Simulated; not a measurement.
## FeGe: parallel and opposed starts

Wanted: the moments of FeGe and the energy of each order that was tried.

Method: PBEsol; plane-wave spin-polarised DFT, collinear, default PAW files, self-consistent single point.

This is a report of a sequence of runs, with most program output left out.

The database entry behind the starting cell differs from later determinations by our own check (about 0.2 % short), so it need not match the best structure at ambient conditions.

In doubt: warnings of the run leave room for a lower electronic state (steps 3, 4, 7), so energies may not be the lowest and differences between runs may mislead.

### 1. Starting point

Symmetry: P2_13, No. 198, cubic system. Conventional cell: a = 4.689 Å, b = 4.689 Å, c = 4.689 Å, α = 90.00°, β = 90.00°, γ = 90.00°. Nearest to Fe lie 7 Ge at 2.38 to 2.64 Å. Ge has 7 Fe at 2.38 to 2.64 Å nearest. Farther neighbours are not listed.

Structure file:

```cif
data_structure
_symmetry_space_group_name_H-M 'P2_13'
_symmetry_Int_Tables_number 198
_cell_length_a 4.6890
_cell_length_b 4.6890
_cell_length_c 4.6890
_cell_angle_alpha 90.000
_cell_angle_beta 90.000
_cell_angle_gamma 90.000
_cell_volume 103.10
loop_
_atom_site_label
_atom_site_type_symbol
_atom_site_symmetry_multiplicity
_atom_site_Wyckoff_symbol
_atom_site_fract_x
_atom_site_fract_y
_atom_site_fract_z
_atom_site_occupancy
Fe1 Fe 4 a 0.13500 0.13500 0.13500 1
Ge1 Ge 4 a 0.84200 0.84200 0.84200 1
```

### 2. Order 1, typed as ferro ++++

The first start has every moment pointing the same way.

input.yaml

```yaml
crystal:
  lattice:
    - [4.689, 0.0, 0.0]
    - [0.0, 4.689, 0.0]
    - [0.0, 0.0, 4.689]
  atoms:
    - { symbol: Fe, position: [0.135, 0.135, 0.135], spin: 2.8 }
    - { symbol: Fe, position: [0.365, 0.865, 0.635], spin: 2.8 }
    - { symbol: Fe, position: [0.635, 0.365, 0.865], spin: 2.8 }
    - { symbol: Fe, position: [0.865, 0.635, 0.365], spin: 2.8 }
    - { symbol: Ge, position: [0.842, 0.842, 0.842] }
    - { symbol: Ge, position: [0.658, 0.158, 0.342] }
    - { symbol: Ge, position: [0.342, 0.658, 0.158] }
    - { symbol: Ge, position: [0.158, 0.342, 0.658] }
magnetization:
  spin_polarized: true
kpoints:
  mp_grid: { grid: [10, 10, 10] }
hamiltonian:
  xc: pbesol
scf:
  occupations: { method: fermi_dirac, width: 0.05 }
checkpoint:
  write: ground.run
  compress: false
  write_wavefunctions: false
  write_every: 100000
```

Started as:

```
dft run input.yaml --threads 8 --pin off --max-ram 15360MiB --backend cpu --events-out ev --progress --plain --runs-dir out
```

Elapsed: 38 s, on 8 threads of Arm Neoverse V1, shared host; peak memory 1.2 GiB; 4.8 min of CPU time.

Site moment by atom:

```
atom  site moment (μB)
 Fe1              1.17
 Fe2              1.17
 Fe3              1.17
 Fe4              1.17
 Ge5             -0.05
 Ge6             -0.05
 Ge7             -0.05
 Ge8             -0.05
```

The run ends ferromagnetic, with moments up to 1.17 μB.

### 3. Order 2, typed as antiferro ++−−

Opposed moments come next; the k mesh has the same density, so that energies compare.

Edit input.yaml of step 2 so:

```diff
@@ -8,4 +8,4 @@
     - { symbol: Fe, position: [0.365, 0.865, 0.635], spin: 2.8 }
-    - { symbol: Fe, position: [0.635, 0.365, 0.865], spin: 2.8 }
-    - { symbol: Fe, position: [0.865, 0.635, 0.365], spin: 2.8 }
+    - { symbol: Fe, position: [0.635, 0.365, 0.865], spin: -2.8 }
+    - { symbol: Fe, position: [0.865, 0.635, 0.365], spin: -2.8 }
     - { symbol: Ge, position: [0.842, 0.842, 0.842] }
```

Run time: 3.6 min. Hardware: 8 threads; peak memory 3.5 GiB; 28 min of CPU time.

Site moment by atom:

```csv
atom,site moment (μB)
Fe1,0.845
Fe2,0.845
Fe3,-0.845
Fe4,-0.845
Ge5,0.003
Ge6,0.003
Ge7,-0.003
Ge8,-0.003
```

The run ends antiferromagnetic, with moments up to 0.845 μB, 26.8 meV an atom above the first run in free energy.

### 4. Order 3, typed as antiferro q=(0,0,1/2) +−+−+−+−

Wavevectors q are in fractions of the reciprocal vectors of the first cell as typed.

The cell is doubled to 16 atoms to hold this order.

input.yaml

```yaml
crystal:
  lattice:
    - [4.689, 0.0, 0.0]
    - [0.0, 4.689, 0.0]
    - [0.0, 0.0, 9.378]
  atoms:
    - { symbol: Fe, position: [0.135, 0.135, 0.0675], spin: 2.8 }
    - { symbol: Fe, position: [0.135, 0.135, 0.5675], spin: -2.8 }
    - { symbol: Fe, position: [0.365, 0.865, 0.3175], spin: 2.8 }
    - { symbol: Fe, position: [0.365, 0.865, 0.8175], spin: -2.8 }
    - { symbol: Fe, position: [0.635, 0.365, 0.4325], spin: 2.8 }
    - { symbol: Fe, position: [0.635, 0.365, 0.9325], spin: -2.8 }
    - { symbol: Fe, position: [0.865, 0.635, 0.1825], spin: 2.8 }
    - { symbol: Fe, position: [0.865, 0.635, 0.6825], spin: -2.8 }
    - { symbol: Ge, position: [0.842, 0.842, 0.421] }
    - { symbol: Ge, position: [0.842, 0.842, 0.921] }
    - { symbol: Ge, position: [0.658, 0.158, 0.171] }
    - { symbol: Ge, position: [0.658, 0.158, 0.671] }
    - { symbol: Ge, position: [0.342, 0.658, 0.079] }
    - { symbol: Ge, position: [0.342, 0.658, 0.579] }
    - { symbol: Ge, position: [0.158, 0.342, 0.329] }
    - { symbol: Ge, position: [0.158, 0.342, 0.829] }
magnetization:
  spin_polarized: true
kpoints:
  mp_grid: { grid: [10, 10, 5] }
hamiltonian:
  xc: pbesol
scf:
  occupations: { method: fermi_dirac, width: 0.05 }
checkpoint:
  write: ground.run
  compress: false
  write_wavefunctions: false
  write_every: 100000
```

The job ended after 4 min (8 threads; peak memory 6 GiB).

Site moment by atom:

```csv
atom,site moment (μB)
Fe1,1.05
Fe2,-1.05
Fe3,1.39
Fe4,-1.39
Fe5,1.05
Fe6,-1.05
Fe7,1.39
Fe8,-1.39
Ge9,-0.03
Ge10,0.03
Ge11,-0.03
Ge12,0.03
Ge13,-0.03
Ge14,0.03
Ge15,-0.03
Ge16,0.03
```

The run ends antiferromagnetic, with moments up to 1.39 μB, 12.5 meV an atom above the first run in free energy.

### 5. Order 4, typed as antiferro q=(1/2,1/2,1/2) +−+−+−+−

This order needs a doubled cell of 16 atoms.

This run holds the same structure in another cell (a 4.689 → 9.378 Å, b 4.689 → 6.631 Å, c 9.378 → 6.631 Å, α 90.0 → 60.0°, β 90.0 → 45.0°, γ 90.0 → 45.0°).

input.yaml

```yaml
crystal:
  lattice:
    - [9.378, 0.0, 0.0]
    - [4.689, 4.689, 0.0]
    - [4.689, 0.0, 4.689]
  atoms:
    - { symbol: Fe, position: [0.9325, 0.135, 0.135], spin: 2.8 }
    - { symbol: Fe, position: [0.4325, 0.135, 0.135], spin: -2.8 }
    - { symbol: Fe, position: [0.4325, 0.865, 0.635], spin: 2.8 }
    - { symbol: Fe, position: [0.9325, 0.865, 0.635], spin: -2.8 }
    - { symbol: Fe, position: [0.7025, 0.365, 0.865], spin: 2.8 }
    - { symbol: Fe, position: [0.2025, 0.365, 0.865], spin: -2.8 }
    - { symbol: Fe, position: [0.9325, 0.635, 0.365], spin: 2.8 }
    - { symbol: Fe, position: [0.4325, 0.635, 0.365], spin: -2.8 }
    - { symbol: Ge, position: [0.579, 0.842, 0.842] }
    - { symbol: Ge, position: [0.079, 0.842, 0.842] }
    - { symbol: Ge, position: [0.079, 0.158, 0.342] }
    - { symbol: Ge, position: [0.579, 0.158, 0.342] }
    - { symbol: Ge, position: [0.763, 0.658, 0.158] }
    - { symbol: Ge, position: [0.263, 0.658, 0.158] }
    - { symbol: Ge, position: [0.579, 0.342, 0.658] }
    - { symbol: Ge, position: [0.079, 0.342, 0.658] }
magnetization:
  spin_polarized: true
kpoints:
  mp_grid: { grid: [5, 10, 10] }
hamiltonian:
  xc: pbesol
scf:
  occupations: { method: fermi_dirac, width: 0.05 }
checkpoint:
  write: ground.run
  compress: false
  write_wavefunctions: false
  write_every: 100000
```

Elapsed: 8.3 min, on 8 threads; peak memory 5.6 GiB.

The run was cut off at the time limit after its SCF loop had closed; no result of it is taken.

### 6. Run 5 (antiferro q=(0,1/2,1/2) +−+−+−+−)

This order needs a doubled cell of 16 atoms.

This run holds the same structure in another cell (b 4.689 → 9.378 Å, c 9.378 → 6.631 Å, α 90.0 → 45.0°).

input.yaml

```yaml
crystal:
  lattice:
    - [4.689, 0.0, 0.0]
    - [0.0, 9.378, 0.0]
    - [0.0, 4.689, 4.689]
  atoms:
    - { symbol: Fe, position: [0.135, 0.0, 0.135], spin: 2.8 }
    - { symbol: Fe, position: [0.135, 0.5, 0.135], spin: -2.8 }
    - { symbol: Fe, position: [0.365, 0.115, 0.635], spin: 2.8 }
    - { symbol: Fe, position: [0.365, 0.615, 0.635], spin: -2.8 }
    - { symbol: Fe, position: [0.635, 0.75, 0.865], spin: 2.8 }
    - { symbol: Fe, position: [0.635, 0.25, 0.865], spin: -2.8 }
    - { symbol: Fe, position: [0.865, 0.135, 0.365], spin: 2.8 }
    - { symbol: Fe, position: [0.865, 0.635, 0.365], spin: -2.8 }
    - { symbol: Ge, position: [0.842, 0.0, 0.842] }
    - { symbol: Ge, position: [0.842, 0.5, 0.842] }
    - { symbol: Ge, position: [0.658, 0.908, 0.342] }
    - { symbol: Ge, position: [0.658, 0.408, 0.342] }
    - { symbol: Ge, position: [0.342, 0.25, 0.158] }
    - { symbol: Ge, position: [0.342, 0.75, 0.158] }
    - { symbol: Ge, position: [0.158, 0.842, 0.658] }
    - { symbol: Ge, position: [0.158, 0.342, 0.658] }
magnetization:
  spin_polarized: true
kpoints:
  mp_grid: { grid: [10, 5, 10] }
hamiltonian:
  xc: pbesol
scf:
  occupations: { method: fermi_dirac, width: 0.05 }
checkpoint:
  write: ground.run
  compress: false
  write_wavefunctions: false
  write_every: 100000
```

The job ended after 8.3 min (8 threads; peak memory 8.8 GiB).

The run was cut off at the time limit after its SCF loop had closed; no result of it is taken.

### 7. Start 6: antiferro q=(0,1/2,1/2) +−+−−++−

A self-consistent run from these starting moments shows which magnetic state they lead to.

This order needs a doubled cell of 16 atoms.

This run holds the same structure in another cell (b 4.689 → 9.378 Å, c 9.378 → 6.631 Å, α 90.0 → 45.0°).

Edit input.yaml of step 6 so:

```diff
@@ -10,4 +10,4 @@
     - { symbol: Fe, position: [0.365, 0.615, 0.635], spin: -2.8 }
-    - { symbol: Fe, position: [0.635, 0.75, 0.865], spin: 2.8 }
-    - { symbol: Fe, position: [0.635, 0.25, 0.865], spin: -2.8 }
+    - { symbol: Fe, position: [0.635, 0.75, 0.865], spin: -2.8 }
+    - { symbol: Fe, position: [0.635, 0.25, 0.865], spin: 2.8 }
     - { symbol: Fe, position: [0.865, 0.135, 0.365], spin: 2.8 }
```

The job ended after 4 min (8 threads; peak memory 5.9 GiB).

The run ends antiferromagnetic, with moments up to 1.38 μB, 15.3 meV an atom above the first run in free energy.

### 8. The states side by side

Lowest of the starts tried; no proof of the ground state. Ranking, by row:

```csv
typed order,final state,order kept,energy over the lowest (meV an atom),energy (meV a magnetic atom),largest moment (μB),net moment (μB a cell),atoms
ferro ++++,ferromagnetic,yes,0,0,1.169,4.255,8
"antiferro q=(0,0,1/2) +-+-+-+-",antiferromagnetic,yes,12.51,25.01,1.389,0,16
"antiferro q=(0,1/2,1/2) +-+--++-",antiferromagnetic,yes,15.3,30.59,1.384,0,16
antiferro ++--,antiferromagnetic,yes,26.82,53.64,0.845,0,8
```

### 9. Summary of results

```json
{
 "lowest state found": "ferromagnetic (typed ferro ++++)",
 "largest site moment in that state": "1.17 μB",
 "net moment a cell in that state": "4.25 μB",
 "next state": "antiferromagnetic, 25.0 meV a magnetic atom higher"
}
```

**Reading.** Of the runs that finished, the ferromagnetic state from the start «ferro ++++» lies lowest, with moments up to 1.17 μB, 25 meV a magnetic atom below the next, an antiferromagnetic state. Not in the ranking, since the run did not finish: «antiferro q=(1/2,1/2,1/2) +−+−+−+−» and «antiferro q=(0,1/2,1/2) +−+−+−+−».

Caveats: Only free energies at a smearing of 0.05 eV are compared; with states at the Fermi level the differences shift at zero width. Only 4 distinct collinear end states were compared; further patterns, canted and longer-period orders are not in the ranking. The cell is a database entry; whether it is the phase that this substance takes at low temperature was not checked, so the results belong to this structure alone.

[Logs and program files are shortened in this print: banners, set-up blocks, solver, clock and traceback lines can be left out without a mark of their own.]

[Logs are printed without paths, hosts, clocks, repeated set-up lines and the standing remarks that a program may print on its own settings, such as how far it seeks lower states.]

[Hosts, paths, dates, database ids (printed as entryN), source tags and the programs' standing remarks are cut or masked in the printed files.]

[Where a cell is said to come from a database of computed structures, the database is the Materials Project.]
